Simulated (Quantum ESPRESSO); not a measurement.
**Al (Aluminum, Fm-3m): the Al K absorption edge**

What does one-electron theory with a core hole give for the Al K edge of Al (Aluminum, Fm-3m)?

Program: Quantum ESPRESSO 7.5. Level of theory: X-ray absorption near-edge structure, plane-wave PAW PBE, one-electron final states by a Lanczos continued fraction. Results are calculated unless marked as measured.

Report form: the programs' logs are mostly left out.

## 1. Starting point

The structure is cubic, space group Fm-3m (No. 225). Conventional cell: a = 4.050 Å, b = 4.050 Å, c = 4.050 Å, α = 90.00°, β = 90.00°, γ = 90.00°. Nearest to Al lie 12 Al at 2.86 Å.

## 2. Ground state of the crystal

A plain self-consistent run shows whether there is a gap, which decides the set-up of the core-hole run.

The input, scf.in:

```
&control
   calculation='scf', prefix='x', pseudo_dir='../pp', outdir='tmp', tprnfor=.true.
/
&system
   ibrav=0, nat=1, ntyp=1, nbnd=6
   ecutwfc=40, ecutrho=220
   occupations='smearing', smearing='mv', degauss=0.015
/
&electrons
   conv_thr=1.0e-08, electron_maxstep=120
   mixing_beta=0.5
/
ATOMIC_SPECIES
Al3 1.0 Al.pbe-nl-kjpaw.UPF
CELL_PARAMETERS angstrom
  0.00000000 2.02480500 2.02480500
  2.02480500 0.00000000 2.02480500
  2.02480500 2.02480500 0.00000000
ATOMIC_POSITIONS crystal
Al3  0.00000000 0.00000000 0.00000000
K_POINTS automatic
11 11 11 0 0 0
```

The input, Al.pbe-nl-kjpaw.ld1.in:

```
&input
   title='Al', zed=13., rel=1, iswitch=3, dft='PBE',
   config='[Ne] 3s2 3p1 3d-1'
/
&inputp
   file_pseudopw='Al.pbe-nl-kjpaw.UPF', author='',
   lpaw=.true.,
   pseudotype=3,
   lloc=2,
   which_augfun='PSQ',
   rmatch_augfun_nc=.true.,
   nlcc=.true.,
   new_core_ps=.true.,
   rcore=1.8,
   tm=.true.,
   lgipaw_reconstruction=.true., use_paw_as_gipaw=.true.
/
5
3S  1  0  2.00  0.00  1.50  1.90  0.0
3S  1  0  0.00  6.00  1.50  1.90  0.0
3P  2  1  1.00  0.00  1.50  1.90  0.0
3P  2  1  0.00  3.50  1.50  1.90  0.0
3D  3  2  0.00  1.00  1.90  1.90  0.0
```

Command:

```console
> OMP_NUM_THREADS=1 mpirun --oversubscribe --bind-to none -np 8 pw.x -nk 8 -in scf.in > scf.out
```

Run time: 1.7 s. Hardware: 8 MPI ranks of Arm Neoverse N1, shared host; peak memory 0.05 GiB.

Absorbing atoms carry a label of their own (element plus a letter or digit), as the spectrum program needs them as separate species.

The mesh shows no gap, so the system is treated as a metal and the core electron is put at the Fermi level (neutral cell).

## 3. Spectrum without a core hole, Al atom 1

Without a hole the spectrum is the empty density of states of the right symmetry on the absorber, weighted by matrix elements. It needs only the small cell and serves as the baseline.

The absorber has 12 Al at 2.86 Å (cuboctahedral, site symmetry m-3m).

The input, xspectra.in:

```
&input_xspectra
   calculation='xanes_dipole', edge='K'
   prefix='x', outdir='tmp', xiabs=1, xe0=7.8509
   xonly_plot=.false., x_save_file='xanes.sav'
   xniter=3000, xcheck_conv=20, xerror=0.005
   xcoordcrys=.false., xepsilon(1)=1, xepsilon(2)=0, xepsilon(3)=0
/
&plot
   xnepoint=413, xemin=-10, xemax=45, terminator=.true., cut_occ_states=.true.
   xgamma=0.4
/
&pseudos
   filecore='../Al.wfc'
/
&cut_occ
   cut_desmooth=0.1, cut_stepl=0.05, cut_stepu=0.05, cut_ierror=1e-5
/
12 12 12 0 0 0
```

Command:

```console
> OMP_NUM_THREADS=1 mpirun --oversubscribe --bind-to none -np 8 xspectra.x -nk 8 -in xspectra.in > xspectra.out
```

Wall time 15 s (8 MPI ranks); peak memory 0.13 GiB; 1.9 min of CPU time.

The Al K spectrum, Al atom 1, no core hole (energy from the energy zero of the input (xe0, at the border of filled and empty states); intensity scaled to a mean of 1 over the first 20 eV; the points at xe0, where the cut of filled states can leave a spike, are interpolated):

```
E (eV)  intensity
  -2.0       0.04
  -1.5       0.05
  -1.0       0.07
  -0.5       0.11
   0.0       0.24
   0.5       0.40
   1.0       0.58
   1.5       0.58
   2.0       0.54
   2.5       0.64
   3.0       0.70
   3.5       0.68
   4.0       0.79
   4.5       0.90
   5.0       0.89
   5.5       1.02
   6.0       1.07
   6.5       1.15
   7.0       1.09
   7.5       0.97
   8.0       1.05
   8.5       0.98
   9.0       0.92
   9.5       0.99
  10.0       0.90
  10.5       1.01
  11.0       1.16
  11.5       1.00
  12.0       1.08
  12.5       1.30
  13.0       1.23
  13.5       1.24
  14.0       1.28
  14.5       1.27
  15.0       1.24
  15.5       1.30
  16.0       1.45
  16.5       1.17
  17.0       1.20
  17.5       1.35
  18.0       1.20
  18.5       1.04
  19.0       1.03
  19.5       1.08
  20.0       1.05
  20.5       1.01
  21.0       1.03
  21.5       0.93
  22.0       0.84
  22.5       0.86
  23.0       0.78
  23.5       0.70
  24.0       0.66
  24.5       0.52
  25.0       0.40
  25.5       0.36
  26.0       0.40
  26.5       0.35
  27.0       0.25
  27.5       0.25
  28.0       0.23
  28.5       0.29
  29.0       0.36
  29.5       0.38
  30.0       0.48
  30.5       0.50
  31.0       0.63
  31.5       0.92
  32.0       1.22
```

Main maxima below 24 eV (height): 1.1 eV (0.59), 6.7 eV (1.19), 11.0 eV (1.17), 12.6 eV (1.31), 13.9 eV (1.28), 15.9 eV (1.47) and 17.4 eV (1.35). A K edge sees empty p states on the absorber.

## 4. Another broadening

The final state's lifetime shortens with energy, so measured features broaden above the edge; the saved Lanczos coefficients are redrawn with a width that grows.

The input, xspectra_plot.in:

```
&input_xspectra
   calculation='xanes_dipole', edge='K'
   prefix='x', outdir='tmp', xiabs=1, xe0=7.8509
   xonly_plot=.true., x_save_file='xanes.sav'
   xniter=3000, xcheck_conv=20, xerror=0.005
   xcoordcrys=.false., xepsilon(1)=1, xepsilon(2)=0, xepsilon(3)=0
/
&plot
   xnepoint=413, xemin=-10, xemax=45, terminator=.true., cut_occ_states=.true.
   gamma_mode='variable', gamma_energy(1)=4, gamma_energy(2)=25, gamma_value(1)=0.3, gamma_value(2)=2.5
/
&pseudos
   filecore='../Al.wfc'
/
&cut_occ
   cut_desmooth=0.1, cut_stepl=0.05, cut_stepu=0.05, cut_ierror=1e-5
/
12 12 12 0 0 0
```

Command:

```console
> OMP_NUM_THREADS=1 xspectra.x -in xspectra_plot.in > xspectra_plot.out
```

The job ended after 18 s (1 MPI rank; peak memory 0.16 GiB).

With a Lorentzian half width 0.3 eV up to 4 eV, rising linearly to 2.5 eV at 25 eV, the maxima are 0.9 eV (0.66), 2.9 eV (0.75), 4.6 eV (0.96), 6.7 eV (1.16) and 15.4 eV (1.23).

## 5. Reference energy of the supercell

The photon energy needs a difference of total energies, so the cell and mesh of the coming hole run are first run without a hole.

The input, scf.in:

```
&control
   calculation='scf', prefix='x', pseudo_dir='../pp', outdir='tmp', tprnfor=.true.
/
&system
   ibrav=0, nat=8, ntyp=1, nbnd=16
   ecutwfc=40, ecutrho=220
   occupations='smearing', smearing='mv', degauss=0.015
/
&electrons
   conv_thr=8.0e-08, electron_maxstep=120
   mixing_beta=0.5
/
ATOMIC_SPECIES
Al 1.0 Al.pbe-nl-kjpaw.UPF
CELL_PARAMETERS angstrom
  0.00000000 4.04961000 4.04961000
  4.04961000 0.00000000 4.04961000
  4.04961000 4.04961000 0.00000000
ATOMIC_POSITIONS crystal
Al   0.00000000 0.00000000 0.00000000
Al   0.00000000 0.00000000 0.50000000
Al   0.00000000 0.50000000 0.00000000
Al   0.50000000 0.00000000 0.00000000
Al   0.00000000 0.50000000 0.50000000
Al   0.50000000 0.00000000 0.50000000
Al   0.50000000 0.50000000 0.00000000
Al   0.50000000 0.50000000 0.50000000
K_POINTS automatic
6 6 6 0 0 0
```

Command:

```console
> OMP_NUM_THREADS=1 mpirun --oversubscribe --bind-to none -np 8 pw.x -nk 8 -in scf.in > scf.out
```

Elapsed: 7.8 s, on 8 MPI ranks; peak memory 0.09 GiB; 61 s of CPU time.

Reference energy: -52860.395 eV with the cores included.

## 6. The atom with a core hole

The frozen core must hold the hole, so the absorber gets a data set of its own.

The input, Al.pbe-nl-kjpaw-1sch.ld1.in:

```
&input
   title='Al', zed=13., rel=1, iswitch=3, dft='PBE',
   config='1s1 2s2 2p6 3s2 3p2 3d-1'
/
&inputp
   file_pseudopw='Al.pbe-nl-kjpaw-1sch.UPF', author='',
   lpaw=.true.,
   pseudotype=3,
   lloc=2,
   which_augfun='PSQ',
   rmatch_augfun_nc=.true.,
   nlcc=.true.,
   new_core_ps=.true.,
   rcore=1.8,
   tm=.true.,
   zval=4,
   lgipaw_reconstruction=.true., use_paw_as_gipaw=.true.
/
5
3S  1  0  2.00  0.00  1.50  1.90  0.0
3S  1  0  0.00  6.00  1.50  1.90  0.0
3P  2  1  2.00  0.00  1.50  1.90  0.0
3P  2  1  0.00  3.50  1.50  1.90  0.0
3D  3  2  0.00  1.00  1.90  1.90  0.0
```

Command:

```console
> ld1.x < Al.pbe-nl-kjpaw-1sch.ld1.in > Al.pbe-nl-kjpaw-1sch.ld1.out
```

It took 0.84 s on 1 MPI rank; peak memory 0.12 GiB.

Removing the core electron and adding it to the valence shell costs the free atom 1572.5 eV.

## 7. Supercell with XCH, Al atom 1

The holes are 5.7 Å apart. The excited electron is kept in the cell, where it fills the lowest empty states and screens the hole.

Edit scf.in of step 5 so:

```diff
@@ -4,3 +4,3 @@
 &system
-   ibrav=0, nat=8, ntyp=1, nbnd=16
+   ibrav=0, nat=8, ntyp=2, nbnd=17
    ecutwfc=40, ecutrho=220
@@ -13,2 +13,3 @@
 ATOMIC_SPECIES
+Al0 1.0 Al.pbe-nl-kjpaw-1sch.UPF
 Al 1.0 Al.pbe-nl-kjpaw.UPF
@@ -19,3 +20,3 @@
 ATOMIC_POSITIONS crystal
-Al   0.00000000 0.00000000 0.00000000
+Al0  0.00000000 0.00000000 0.00000000
 Al   0.00000000 0.00000000 0.50000000
```

Command:

```console
> OMP_NUM_THREADS=1 mpirun --oversubscribe --bind-to none -np 8 pw.x -nk 8 -in scf.in > scf.out
```

The job ended after 8.7 s (8 MPI ranks; peak memory 0.09 GiB).

Energy with the hole: -51289.360 eV, cores included.

## 8. Spectrum with XCH, Al atom 1

The Lanczos recursion gives the spectrum without computing empty bands; each polarisation needs a run of its own on the full k mesh. xe0 is set between filled and empty states, and states below it are cut, here at the Fermi level, which holds the excited electron. The file of filecore holds the core orbital, taken from the hole-free data set.

Edit xspectra.in of step 3 so:

```diff
@@ -2,3 +2,3 @@
    calculation='xanes_dipole', edge='K'
-   prefix='x', outdir='tmp', xiabs=1, xe0=7.8509
+   prefix='x', outdir='tmp', xiabs=1, xe0=7.9987
    xonly_plot=.false., x_save_file='xanes.sav'
@@ -17,2 +17,2 @@
 /
-12 12 12 0 0 0
+6 6 6 0 0 0
```

Command:

```console
> OMP_NUM_THREADS=1 mpirun --oversubscribe --bind-to none -np 8 xspectra.x -nk 8 -in xspectra.in > xspectra.out
```

It took 70 s on 8 MPI ranks; peak memory 0.08 GiB.

The Al K spectrum, Al atom 1, excited-electron core hole (neutral cell) (energy from the energy zero of the input (xe0, at the border of filled and empty states); intensity scaled to a mean of 1 over the first 20 eV; the points at xe0, where the cut of filled states can leave a spike, are interpolated):

```
E (eV)  intensity
  -2.0       0.06
  -1.5       0.07
  -1.0       0.10
  -0.5       0.16
   0.0       0.36
   0.5       0.63
   1.0       0.78
   1.5       0.83
   2.0       0.95
   2.5       1.00
   3.0       0.92
   3.5       1.18
   4.0       1.39
   4.5       1.24
   5.0       1.27
   5.5       1.31
   6.0       1.22
   6.5       1.28
   7.0       0.97
   7.5       0.91
   8.0       1.00
   8.5       0.97
   9.0       0.90
   9.5       0.90
  10.0       1.09
  10.5       1.05
  11.0       0.96
  11.5       1.07
  12.0       1.30
  12.5       1.26
  13.0       1.32
  13.5       1.03
  14.0       0.85
  14.5       0.99
  15.0       1.24
  15.5       1.01
  16.0       0.86
  16.5       0.94
  17.0       0.95
  17.5       0.83
  18.0       0.76
  18.5       0.77
  19.0       0.83
  19.5       0.75
  20.0       0.76
  20.5       0.73
  21.0       0.64
  21.5       0.60
  22.0       0.64
  22.5       0.57
  23.0       0.51
  23.5       0.42
  24.0       0.35
  24.5       0.32
  25.0       0.28
  25.5       0.29
  26.0       0.31
  26.5       0.28
  27.0       0.25
  27.5       0.28
  28.0       0.31
  28.5       0.45
  29.0       0.58
  29.5       0.70
  30.0       0.89
  30.5       1.13
  31.0       1.34
  31.5       1.50
  32.0       1.33
```

Main maxima below 24 eV (height): 2.3 eV (1.02), 4.2 eV (1.40), 5.4 eV (1.35), 6.4 eV (1.30), 12.0 eV (1.31), 13.0 eV (1.33) and 15.1 eV (1.26). 

The total-energy difference is 1571.03 eV. One term is added: -13.99 eV, since the hole is spin-paired here and a spin-polarised one costs that much less in the free atom (computed apart). The photon energy is then 1557.04 eV. The tabulated edge of the element is 1559 eV. The functional leaves an error of a few eV in such absolute values.

## 9. Another broadening

Edit xspectra_plot.in of step 4 so:

```diff
@@ -2,3 +2,3 @@
    calculation='xanes_dipole', edge='K'
-   prefix='x', outdir='tmp', xiabs=1, xe0=7.8509
+   prefix='x', outdir='tmp', xiabs=1, xe0=7.9987
    xonly_plot=.true., x_save_file='xanes.sav'
@@ -17,2 +17,2 @@
 /
-12 12 12 0 0 0
+6 6 6 0 0 0
```

Command:

```console
> OMP_NUM_THREADS=1 xspectra.x -in xspectra_plot.in > xspectra_plot.out
```

It took 3.6 s on 1 MPI rank; peak memory 0.05 GiB.

With a Lorentzian half width 0.3 eV up to 4 eV, rising linearly to 2.5 eV at 25 eV, the maxima are 1.5 eV (0.87), 2.3 eV (1.09), 4.0 eV (1.54), 5.4 eV (1.35), 6.3 eV (1.26) and 12.3 eV (1.13).

## 10. Spectrum with XCH, other settings, Al atom 1

Another set-up is tried: terminator from yes to no and limit of Lanczos steps from 3000 to 60.

The input, xspectra.in:

```
&input_xspectra
   calculation='xanes_dipole', edge='K'
   prefix='x', outdir='tmp', xiabs=1, xe0=7.9987
   xonly_plot=.false., x_save_file='xanes.sav'
   xniter=60, xcheck_conv=20, xerror=0.005
   xcoordcrys=.false., xepsilon(1)=1, xepsilon(2)=0, xepsilon(3)=0
/
&plot
   xnepoint=413, xemin=-10, xemax=45, terminator=.false., cut_occ_states=.true.
   xgamma=0.4
/
&pseudos
   filecore='../Al.wfc'
/
&cut_occ
   cut_desmooth=0.1, cut_stepl=0.05, cut_stepu=0.05, cut_ierror=1e-5
/
3 3 3 0 0 0
```

Command:

```console
> OMP_NUM_THREADS=1 mpirun --oversubscribe --bind-to none -np 8 xspectra.x -nk 8 -in xspectra.in > xspectra.out
```

Elapsed: 3.5 s, on 8 MPI ranks; peak memory 0.07 GiB.

The fault put into the input: a short continued fraction without a terminator.

The first core-hole run, which has the sound setting, is the one that is kept.

## 11. Cell without a hole, the energy reference

The cell and mesh change for the next run, so it gets a reference energy of its own.

The input, scf.in:

```
&control
   calculation='scf', prefix='x', pseudo_dir='../pp', outdir='tmp', tprnfor=.true.
/
&system
   ibrav=0, nat=1, ntyp=1, nbnd=6
   ecutwfc=40, ecutrho=220
   occupations='smearing', smearing='mv', degauss=0.015
/
&electrons
   conv_thr=1.0e-08, electron_maxstep=120
   mixing_beta=0.5
/
ATOMIC_SPECIES
Al 1.0 Al.pbe-nl-kjpaw.UPF
CELL_PARAMETERS angstrom
  0.00000000 2.02480500 2.02480500
  2.02480500 0.00000000 2.02480500
  2.02480500 2.02480500 0.00000000
ATOMIC_POSITIONS crystal
Al   0.00000000 0.00000000 0.00000000
K_POINTS automatic
11 11 11 0 0 0
```

Command:

```console
> OMP_NUM_THREADS=1 mpirun --oversubscribe --bind-to none -np 8 pw.x -nk 8 -in scf.in > scf.out
```

It took 1.7 s on 8 MPI ranks; peak memory 0.05 GiB.

## 12. Cell with XCH, Al atom 1

A smaller cell brings the holes closer; here they are 2.9 Å apart.

Changed against the first core-hole run: supercell atoms from 8 to 1.

Edit scf.in of step 11 so:

```diff
@@ -13,3 +13,3 @@
 ATOMIC_SPECIES
-Al 1.0 Al.pbe-nl-kjpaw.UPF
+Al0 1.0 Al.pbe-nl-kjpaw-1sch.UPF
 CELL_PARAMETERS angstrom
@@ -19,3 +19,3 @@
 ATOMIC_POSITIONS crystal
-Al   0.00000000 0.00000000 0.00000000
+Al0  0.00000000 0.00000000 0.00000000
 K_POINTS automatic
```

Wall time 1.6 s (8 MPI ranks); peak memory 0.05 GiB.

(Continued in part 2 of 2.)

[Logs are printed without paths, hosts, clocks, repeated set-up lines and the standing remarks that a program may print on its own settings, such as how far it seeks lower states.]

[Hosts, paths, dates, database ids (printed as entryN), source tags and the programs' standing remarks are cut or masked in the printed files.]

[Lists of maxima count a maximum above −3 eV only where it reaches 4 % of the highest in the window and stands out from its surroundings by 2 % of it (1.5 % where it reaches 55 %); shoulders and weaker maxima are passed over, and of the rest the first, up to two pre-edge ones and the few strongest are named.]
